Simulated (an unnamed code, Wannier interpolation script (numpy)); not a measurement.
**Strain and the Hall conductivities of PdRh**

How sensitive is the Hall response of PdRh to the lattice?

Main program and level: unnamed code; PBE, plane waves, spinors with spin–orbit coupling; Wannier interpolation.

## 1. The starting structure

The structure is trigonal, space group R-3m (No. 166). Conventional cell: a = 2.758 Å, b = 2.758 Å, c = 13.486 Å, α = 90.00°, β = 90.00°, γ = 120.00°. Pd has 6 Rh at 2.75 Å and 6 Pd at 2.76 Å nearest. Nearest to Rh lie 6 Pd at 2.75 Å and 6 Rh at 2.76 Å. Farther neighbours are not listed.

As a file:

```cif
data_structure
_symmetry_space_group_name_H-M 'P 1'
_symmetry_Int_Tables_number 1
_cell_length_a 4.7690
_cell_length_b 4.7690
_cell_length_c 4.7690
_cell_angle_alpha 33.620
_cell_angle_beta 33.620
_cell_angle_gamma 33.620
_cell_volume 29.62
loop_
_atom_site_label
_atom_site_type_symbol
_atom_site_fract_x
_atom_site_fract_y
_atom_site_fract_z
_atom_site_occupancy
Pd1 Pd 0.00000 0.00000 0.00000 1
Rh2 Rh 0.50000 0.50000 0.50000 1
```

The cell is taken from the Materials Project. The cell comes from a database of computed structures and need not be a phase that has been made.

## 2. SCF on spinors, the unnamed code

Without spin–orbit coupling the spin Hall conductivity of a non-magnetic crystal vanishes, so the run uses two-component states. It also sets the energy scale for the windows of the Wannier step. A path through the zone is solved too, as a test for the model.

Input file input.yaml:

```yaml
crystal:
  lattice:
    - [1.3792149729, 0.7962901359, 4.4952460509]
    - [-1.3792149729, 0.7962901359, 4.4952460509]
    - [0.0, -1.5925802718, 4.4952460509]
  atoms:
    - { symbol: Pd, position: [0.0, 0.0, 0.0] }
    - { symbol: Rh, position: [0.5, 0.5, 0.5] }
kpoints:
  mp_grid: { grid: [9, 9, 9] }
  band_path:
    path:
      - [0.0, 0.0, 0.0]
      - [0.5, 0.5, 0.5]
      - [0.812414162, 0.187585838, 0.5]
      - [0.5, -0.187585838, 0.187585838]
      - [0.5, 0.0, 0.0]
      - [0.0, 0.0, 0.0]
    npoints: 15
scf:
  occupations: { method: fermi_dirac, width: 0.05 }
  n_extra_bands: 19
  max_iter: 120
hamiltonian:
  xc: pbe
magnetization:
  noncollinear: true
  spin_orbit: true
output:
  write_bands: true
  eigenvalues: true
checkpoint:
  write: ck
```

The run is started by

```
dft run input.yaml --threads 4 --pin off --max-ram 9216MiB --backend cpu --events-out ev --progress --plain --runs-dir out
```

Numbers of over 12 decimals in the logs are rounded to 6 here.

The log of the run:

```text
[...]
k-point 0: bands = [... 31 lower, 18.9334, 18.9597, 18.9597, 20.2711, 20.2711, 20.4471, 20.4471, 20.9362, ... 15 higher]
  k-point 1: bands = [... 31 lower, 18.6564, 19.0012, 19.0012, 19.0446, 19.0446, 20.2434, 20.2434, 22.7297, ... 15 higher]
  k-point 2: bands = [... 31 lower, 18.0704, 18.6414, 18.6414, 19.3834, 19.3834, 19.9585, 19.9585, 24.7144, ... 15 higher]
  k-point 84: bands = [... 31 lower, 18.1459, 18.4685, 18.4685, 18.9382, 18.9382, 19.6846, 19.6846, 20.0973, ... 15 higher]
[key lines of the parts left out:]
SCF converged after 10 iterations
Magnetization: |M| = 0.0000 μB,  M = (+0.0000, +0.0000, +0.0000) μB
Free energy (F): -13379.450330 eV
Fermi energy:    20.061720 eV
```

It took 6.1 s on 4 threads of Intel Xeon Platinum 8488C (Sapphire Rapids), shared host; peak memory 0.64 GiB; 23 s of CPU time.

Numbers from this step:

```
Fermi energy : 20.06 eV
```

The run, held to time reversal, converged; its Fermi energy lies at 20.06 eV on this program's zero.

## 3. Overlaps and projections

Hall sums need up to millions of k-points, far too many to solve directly. Wannier functions carry the Hamiltonian from a coarse mesh to any point. States in the frozen window are kept exactly on the mesh, and the wide outer window gives the s and p orbitals states to project on.

Trial orbitals: Pd 5s, Pd 5p, Pd 4d, Rh 5s, Rh 5p and Rh 4d (36 spinor functions). The windows are counted from the Fermi energy of the run before: outer to 41.2 eV above it, frozen to 3.0 eV.

input.yaml, the sections that differ from step 2:

```yaml
kpoints:
  mp_grid: { grid: [9, 9, 9] }
checkpoint:
  read: ck
output:
  wannier:
    kmesh: [6, 6, 6]
    projections:
      - { species: Pd, l: s, shell: 5 }
      - { species: Pd, l: p, shell: 5 }
      - { species: Pd, l: d, shell: 4 }
      - { species: Rh, l: s, shell: 5 }
      - { species: Rh, l: p, shell: 5 }
      - { species: Rh, l: d, shell: 4 }
    seedname: w
    disentanglement: { window: [12.6, 61.31], frozen_window: [12.6, 23.06] }
# crystal, scf, hamiltonian, magnetization: as in step 2
```

The log of the run:

```text
[...]
Pd: the file doesn't list 5s, so it is added from the neutral free atom; the dataset's partial waves leave at most 7.1e-5 of an orbital's norm unspanned inside its sphere
Pd: the file doesn't list 5p, so it is added from the neutral free atom; the dataset's partial waves leave at most 3.7e-4 of an orbital's norm unspanned inside its sphere
[...]
k-point 0: bands = [... 31 lower, 18.9334, 18.9597, 18.9597, 20.2710, 20.2710, 20.4471, 20.4471, 20.9362, ... 15 higher]
  k-point 1: bands = [... 31 lower, 18.6564, 19.0012, 19.0012, 19.0446, 19.0446, 20.2434, 20.2434, 22.7297, ... 15 higher]
  k-point 2: bands = [... 31 lower, 18.0704, 18.6414, 18.6414, 19.3834, 19.3834, 19.9585, 19.9585, 24.7144, ... 15 higher]
  k-point 84: bands = [... 31 lower, 18.1459, 18.4685, 18.4685, 18.9382, 18.9382, 19.6846, 19.6846, 20.0973, ... 15 higher]
[key lines of the parts left out:]
SCF converged after 3 iterations
Magnetization: |M| = 0.0000 μB,  M = (+0.0000, +0.0000, +0.0000) μB
Free energy (F): -13379.450330 eV
Fermi energy:    20.061712 eV
```

It took 28 s on 4 threads; peak memory 1.5 GiB; 79 s of CPU time.

The run wrote the overlaps, projections and energies for the next step.

## 4. Sums over the zone

Now the model is summed over the zone. Several meshes show the convergence; the finer ones use the symmetry of the state to skip equivalent points.

A script picks the subspace from the projections, lowers the spread by a short descent, and takes spin and orbital operators from the orthonormalised projections. Pairs of states closer than 0.02 eV are damped in the spin and orbital sums (the key broadening serves the optics alone). Meshes are rounded to multiples of the Wannier mesh, and the results are averaged over the point group, which imposes its zeros and equalities. The tops of the windows are set anew from the energies on the Wannier mesh. The key l_leaves_out drops the listed p shells from the orbital operator. 

Input file berry.in:

```
seed = w
model = projections
fermi_energy = 20.06172
temperature = 300
threads = 4
electrons = 19
meshes = 18 18 18  36 36 36  54 54 54
reduce_mesh = true
outer_window = 12.6 60.97
frozen_window = 12.6 23.06
subspace_iterations = 15
spread_steps = 150
start = atomic
l_leaves_out = 2 5  # p shells of the metals
broadening = 0.1
bands_file = bands.tsv
path = 0 0 0  0.5 0.5 0.5  0.81241416 0.18758584 0.5  0.5 -0.18758584 0.18758584  0.5 0 -0  0 0 0
check_window = 1.5
```

The run is started by

```
python berry.py berry.in
```

The log of the run:

```text
Wannier interpolation of Berry-phase quantities

 bands 88, functions 36, k-points 216 (6 6 6), neighbours 8
 states in the outer window: 64 to 70; frozen: 20 to 24
 subspace: Omega_I = 28.4576 A^2 after 15 iterations; least singular value of the projections 3.92e-02; spread descent 65 steps; share on the trial orbitals 0.9913
 total spread 46.0946 A^2
   n      centre (A)                     spread (A^2)
   1    0.0000    0.0000    0.0000     1.6132
   2    0.0000    0.0000    0.0000     1.6132
   3    0.0000    0.0000    0.0000     2.1304
   4    0.0000    0.0000    0.0000     2.1304
   5    0.0000    0.0000    0.0000     2.0451
   6    0.0000    0.0000    0.0000     2.0451
[...]
sums are averaged over 24 operations of the point group (12 with time reversal)
 Fermi level of the model for 19 electrons at 300 K: 20.0774 eV (+16 meV from the typed one)

 bands on the path within 1.5 eV of the Fermi level: miss against the run's own, r.m.s. 3.4 meV, largest 40 meV (1168 levels)
 model ready after 43 s

 anomalous Hall conductivity at the Fermi level (S/cm)
   mesh            T = 0: yz          zx          xy    |  T: yz          zx          xy       seconds   points summed
   18   18   18          0.0         0.0         0.0  |         0.0         0.0         0.0       4.9      5832
   36   36   36          0.0         0.0         0.0  |         0.0         0.0         0.0       5.8      6912
   54   54   54          0.0         0.0         0.0  |         0.0         0.0         0.0      14.4     18360
 mesh 18 18 18: spin Hall z:xy x:yz y:zx     956.1    1291.1    1301.7; orbital    2214.9    1080.2    2294.0; Nernst   0.000   0.000   0.000
 mesh 36 36 36: spin Hall z:xy x:yz y:zx    1017.6    1345.8    1367.3; orbital    2341.1    1142.6    2234.0; Nernst   0.000   0.000   0.000
 mesh 54 54 54: spin Hall z:xy x:yz y:zx    1101.4    1331.8    1333.6; orbital    2329.5    1110.2    2248.5; Nernst   0.000   0.000   0.000
 largest part removed by the averaging on the shifted mesh 18 18 18 (noise of model and mesh): ahc 0, shc 189, ohc 138

 at the Fermi level, T = 300 K: states below 19.000, density of states 3.724 /eV a cell
[...]
plasma energies xx yy zz (eV):    6.943    6.943    6.958
[...]
spin Hall conductivity ((hbar/e) S/cm); rows current, columns field
   x       -27.1        0.0        0.0
             0.0       27.1     1331.8
             0.0    -1333.6        0.0
   y         0.0       27.1    -1331.8
            27.1        0.0        0.0
          1333.6        0.0        0.0
   z         0.0     1101.4        0.0
         -1101.4        0.0        0.0
             0.0        0.0        0.0
 orbital (atom-centred) Hall conductivity ((hbar/e) S/cm); rows current, columns field
   x       517.2        0.0        0.0
             0.0     -517.2     1110.2
             0.0    -2248.5        0.0
   y         0.0     -517.2    -1110.2
          -517.2        0.0        0.0
          2248.5        0.0        0.0
   z         0.0     2329.5        0.0
         -2329.5        0.0        0.0
             0.0        0.0        0.0
[...]
done after 68 s
```

Wall time 68 s (4 threads); peak memory 1 GiB.

The model follows the run's bands within 1.5 eV of the Fermi energy to 3.4 meV r.m.s. and 40 meV at worst, inside the 50 and 400 meV that were set as limits.

On the meshes from coarse to fine the spin Hall component z:xy at 300 K reads 956, 1018 and 1101 (hbar/e) S/cm. The last step changes it by about 8 %, in the same direction as the step before and not much less, so it is still drifting.

T = 300 K, mesh [54, 54, 54]. Spin Hall conductivity against shift of the Fermi energy, zero at the neutral filling; values in (hbar/e) S/cm:

| shift of the Fermi energy (eV) | z:xy | x:yz | y:zx |
| --- | --- | --- | --- |
| -1.50 | 58.8 | 66.2 | 78.6 |
| -1.35 | 121 | 285 | 202 |
| -1.20 | -37.6 | 284 | 243 |
| -1.05 | 85.3 | 90 | 85 |
| -0.95 | 217 | 166 | 177 |
| -0.80 | 352 | 270 | 300 |
| -0.65 | 499 | 381 | 473 |
| -0.50 | 852 | 597 | 643 |
| -0.35 | 1124 | 788 | 802 |
| -0.20 | 974 | 959 | 1009 |
| -0.05 | 958 | 1240 | 1280 |
| 0.00 | 1101 | 1332 | 1334 |
| 0.05 | 1295 | 1364 | 1333 |
| 0.20 | 1442 | 1295 | 1210 |
| 0.35 | 1289 | 1036 | 967 |
| 0.50 | 1069 | 714 | 696 |
| 0.65 | 780 | 458 | 450 |
| 0.80 | 604 | 368 | 365 |
| 0.95 | 393 | 280 | 278 |
| 1.05 | 310 | 252 | 250 |
| 1.20 | 245 | 225 | 223 |
| 1.35 | 207 | 209 | 208 |
| 1.50 | 179 | 213 | 211 |

## 5. SCF on spinors, the unnamed code

The cell is changed (axial strain +0.040, counted from the unstrained cell), and the chain is run anew.

The cell differs from the one that the last finished run ended in (a 4.769 → 4.929 Å, b 4.769 → 4.929 Å, c 4.769 → 4.929 Å, α 33.6 → 31.9°, β 33.6 → 31.9°, γ 33.6 → 31.9°).

input.yaml, the sections that differ from step 3:

```yaml
crystal:
  lattice:
    - [1.35243155, 0.78082672, 4.67505589]
    - [-1.35243155, 0.78082672, 4.67505589]
    - [0.0, -1.56165344, 4.67505589]
  atoms:
    - { symbol: Pd, position: [0.0, 0.0, 0.0] }
    - { symbol: Rh, position: [0.5, 0.5, 0.5] }
kpoints:
  mp_grid: { grid: [9, 9, 9] }
  band_path:
    path:
      - [0.0, 0.0, 0.0]
      - [0.5, 0.5, 0.5]
      - [0.8147362661, 0.1852637339, 0.5]
      - [0.4999999999, -0.1852637337, 0.1852637338]
      - [0.5, 1.0e-10, -1.0e-10]
      - [0.0, 0.0, 0.0]
    npoints: 15
output:
  write_bands: true
  eigenvalues: true
checkpoint:
  write: ck
# scf, hamiltonian, magnetization: as in step 3
```

The run is started by

```
dft run input.yaml --threads 4 --pin off --max-ram 9216MiB --backend cpu --events-out ev --progress --plain --runs-dir out
```

The log of the run:

```text
[...]
Crystal: 2 atoms, lattice volume = 29.622 Å³
Basis set: ecut = 420 eV, 603 PW (Γ), FFT grids on a1−a3, a2−a3, a3
Bands: 54, of which v1, the nominal top of the filled ones, is band 35 counted from 1 (34 counted from 0)
Symmetry: 12 space group operations + 12 with time reversal
[...]
k-points: 85 of 729
[...]
k-point 0: bands = [... 31 lower, 18.9213, 18.9863, 18.9863, 20.2127, 20.2127, 20.4024, 20.4024, 20.4346, ... 15 higher]
  k-point 1: bands = [... 31 lower, 18.4774, 18.9217, 18.9217, 19.0019, 19.0019, 20.1981, 20.1981, 22.4143, ... 15 higher]
  k-point 2: bands = [... 31 lower, 18.2225, 18.4947, 18.4947, 19.3156, 19.3156, 19.9322, 19.9322, 24.3576, ... 15 higher]
  k-point 84: bands = [... 31 lower, 18.0883, 18.6865, 18.6865, 19.0526, 19.0526, 19.8194, 19.8194, 20.1420, ... 15 higher]
[key lines of the parts left out:]
SCF converged after 10 iterations
Magnetization: |M| = 0.0000 μB,  M = (+0.0000, +0.0000, +0.0000) μB
Free energy (F): -13379.403712 eV
Fermi energy:    20.075299 eV
```

Elapsed: 6 s, on 4 threads; peak memory 0.64 GiB.

Numbers from this step:

```yaml
fermi_energy: 20.08 eV
```

The run, held to time reversal, converged; its Fermi energy lies at 20.08 eV on this program's zero.

## 6. The Wannier set

The Wannier step is made anew for this run.

Trial orbitals: Pd 5s, Pd 5p, Pd 4d, Rh 5s, Rh 5p and Rh 4d (36 spinor functions). The windows are counted from the Fermi energy of the run before: outer to 41.2 eV above it, frozen to 3.0 eV.

input.yaml, the sections that differ from step 5:

```yaml
kpoints:
  mp_grid: { grid: [9, 9, 9] }
checkpoint:
  read: ck
output:
  wannier:
    kmesh: [6, 6, 6]
    projections:
      - { species: Pd, l: s, shell: 5 }
      - { species: Pd, l: p, shell: 5 }
      - { species: Pd, l: d, shell: 4 }
      - { species: Rh, l: s, shell: 5 }
      - { species: Rh, l: p, shell: 5 }
      - { species: Rh, l: d, shell: 4 }
    seedname: w
    disentanglement: { window: [12.6, 61.33], frozen_window: [12.6, 23.08] }
# crystal, scf, hamiltonian, magnetization: as in step 5
```

The log of the run:

```text
[...]
Crystal: 2 atoms, lattice volume = 29.622 Å³
Basis set: ecut = 420 eV, 603 PW (Γ), FFT grids on a1−a3, a2−a3, a3
Bands: 54, of which v1, the nominal top of the filled ones, is band 35 counted from 1 (34 counted from 0)
Symmetry: 12 space group operations + 12 with time reversal
[...]
k-points: 85 of 729
[...]
k-point 0: bands = [... 31 lower, 18.9213, 18.9863, 18.9863, 20.2127, 20.2127, 20.4024, 20.4024, 20.4346, ... 15 higher]
  k-point 1: bands = [... 31 lower, 18.4773, 18.9217, 18.9217, 19.0019, 19.0019, 20.1981, 20.1981, 22.4143, ... 15 higher]
  k-point 2: bands = [... 31 lower, 18.2225, 18.4947, 18.4947, 19.3156, 19.3156, 19.9322, 19.9322, 24.3576, ... 15 higher]
  k-point 84: bands = [... 31 lower, 18.0883, 18.6865, 18.6865, 19.0526, 19.0526, 19.8194, 19.8194, 20.1420, ... 15 higher]
[key lines of the parts left out:]
SCF converged after 3 iterations
Magnetization: |M| = 0.0000 μB,  M = (+0.0000, +0.0000, +0.0000) μB
Free energy (F): -13379.403712 eV
Fermi energy:    20.075293 eV
```

The job ended after 28 s (4 threads; peak memory 1.5 GiB).

The run wrote the overlaps, projections and energies for the next step.

## 7. Berry-phase sums

The script again builds its own model from the overlaps and sums it.

Input file berry.in:

```
seed = w
model = projections
fermi_energy = 20.07530
temperature = 300
threads = 4
electrons = 19
meshes = 18 18 18  36 36 36  54 54 54
reduce_mesh = true
outer_window = 12.6 60.45
frozen_window = 12.6 23.08
subspace_iterations = 15
spread_steps = 150
start = atomic
broadening = 0.05
bands_file = bands.tsv
path = 0 0 0  0.5 0.5 0.5  0.81473627 0.18526373 0.5  0.5 -0.18526373 0.18526373  0.5 1e-10 -1e-10  0 0 0
check_window = 1.5
```

The run is started by

```
python berry.py berry.in
```

The log of the run:

```text
Wannier interpolation of Berry-phase quantities

 bands 88, functions 36, k-points 216 (6 6 6), neighbours 8
 states in the outer window: 64 to 70; frozen: 20 to 24
 subspace: Omega_I = 28.7610 A^2 after 15 iterations; least singular value of the projections 4.26e-02; spread descent 62 steps; share on the trial orbitals 0.9920
 total spread 46.4357 A^2
   n      centre (A)                     spread (A^2)
   1    0.0000    0.0000    0.0000     1.6142
   2    0.0000    0.0000    0.0000     1.6142
   3    0.0000    0.0000    0.0000     2.0869
   4    0.0000    0.0000    0.0000     2.0869
   5    0.0000    0.0000    0.0000     2.1137
   6    0.0000    0.0000    0.0000     2.1137
[...]
sums are averaged over 24 operations of the point group (12 with time reversal)
 Fermi level of the model for 19 electrons at 300 K: 20.0678 eV (-8 meV from the typed one)

 bands on the path within 1.5 eV of the Fermi level: miss against the run's own, r.m.s. 5.0 meV, largest 59 meV (1106 levels)
 model ready after 41 s

 anomalous Hall conductivity at the Fermi level (S/cm)
   mesh            T = 0: yz          zx          xy    |  T: yz          zx          xy       seconds   points summed
   18   18   18          0.0         0.0         0.0  |         0.0         0.0         0.0       4.8      5832
   36   36   36          0.0         0.0         0.0  |         0.0         0.0         0.0       5.6      6912
   54   54   54          0.0         0.0         0.0  |         0.0         0.0         0.0      14.7     18360
 mesh 18 18 18: spin Hall z:xy x:yz y:zx     837.6    1174.9    1174.5; orbital    2606.3   -1282.4    2277.0; Nernst   0.000   0.000   0.000
 mesh 36 36 36: spin Hall z:xy x:yz y:zx     850.0    1376.0    1336.5; orbital    2929.1   -1338.8    2149.4; Nernst   0.000   0.000   0.000
 mesh 54 54 54: spin Hall z:xy x:yz y:zx     941.1    1354.5    1316.6; orbital    2937.9   -1298.6    2234.0; Nernst   0.000   0.000   0.000
 largest part removed by the averaging on the shifted mesh 18 18 18 (noise of model and mesh): ahc 0, shc 100, ohc 165

 at the Fermi level, T = 300 K: states below 19.000, density of states 4.038 /eV a cell
[...]
plasma energies xx yy zz (eV):    6.321    6.321    6.052
[...]
spin Hall conductivity ((hbar/e) S/cm); rows current, columns field
   x       -34.7        0.0        0.0
             0.0       34.7     1354.5
             0.0    -1316.6        0.0
   y         0.0       34.7    -1354.5
            34.7        0.0        0.0
          1316.6        0.0        0.0
   z         0.0      941.1        0.0
          -941.1        0.0        0.0
             0.0        0.0        0.0
 orbital (atom-centred) Hall conductivity ((hbar/e) S/cm); rows current, columns field
   x       711.9        0.0        0.0
             0.0     -711.9    -1298.6
             0.0    -2234.0        0.0
   y         0.0     -711.9     1298.6
          -711.9        0.0        0.0
          2234.0        0.0        0.0
   z         0.0     2937.9        0.0
         -2937.9        0.0        0.0
             0.0        0.0        0.0
[...]
done after 66 s
```

The job ended after 67 s (4 threads; peak memory 1 GiB).

The model follows the run's bands within 1.5 eV of the Fermi energy to 5.0 meV r.m.s. and 59 meV at worst, inside the 50 and 400 meV that were set as limits.

On the meshes from coarse to fine the spin Hall component z:xy at 300 K reads 838, 850 and 941 (hbar/e) S/cm. The last step changes it by about 10 %.

(Part 1 of 2 ends here.)

[Logs and program files are shortened in this print: banners, set-up blocks, solver, clock and traceback lines can be left out without a mark of their own.]

[Logs are printed without paths, hosts, clocks, repeated set-up lines and the standing remarks that a program may print on its own settings, such as how far it seeks lower states.]

[Hosts, paths, dates, database ids (printed as entryN), source tags and the programs' standing remarks are cut or masked in the printed files.]

[Where a cell is said to come from a database of computed structures, the database is the Materials Project.]

[Lattice constants of own cells that a recipe calls measured were typed without a cited source.]
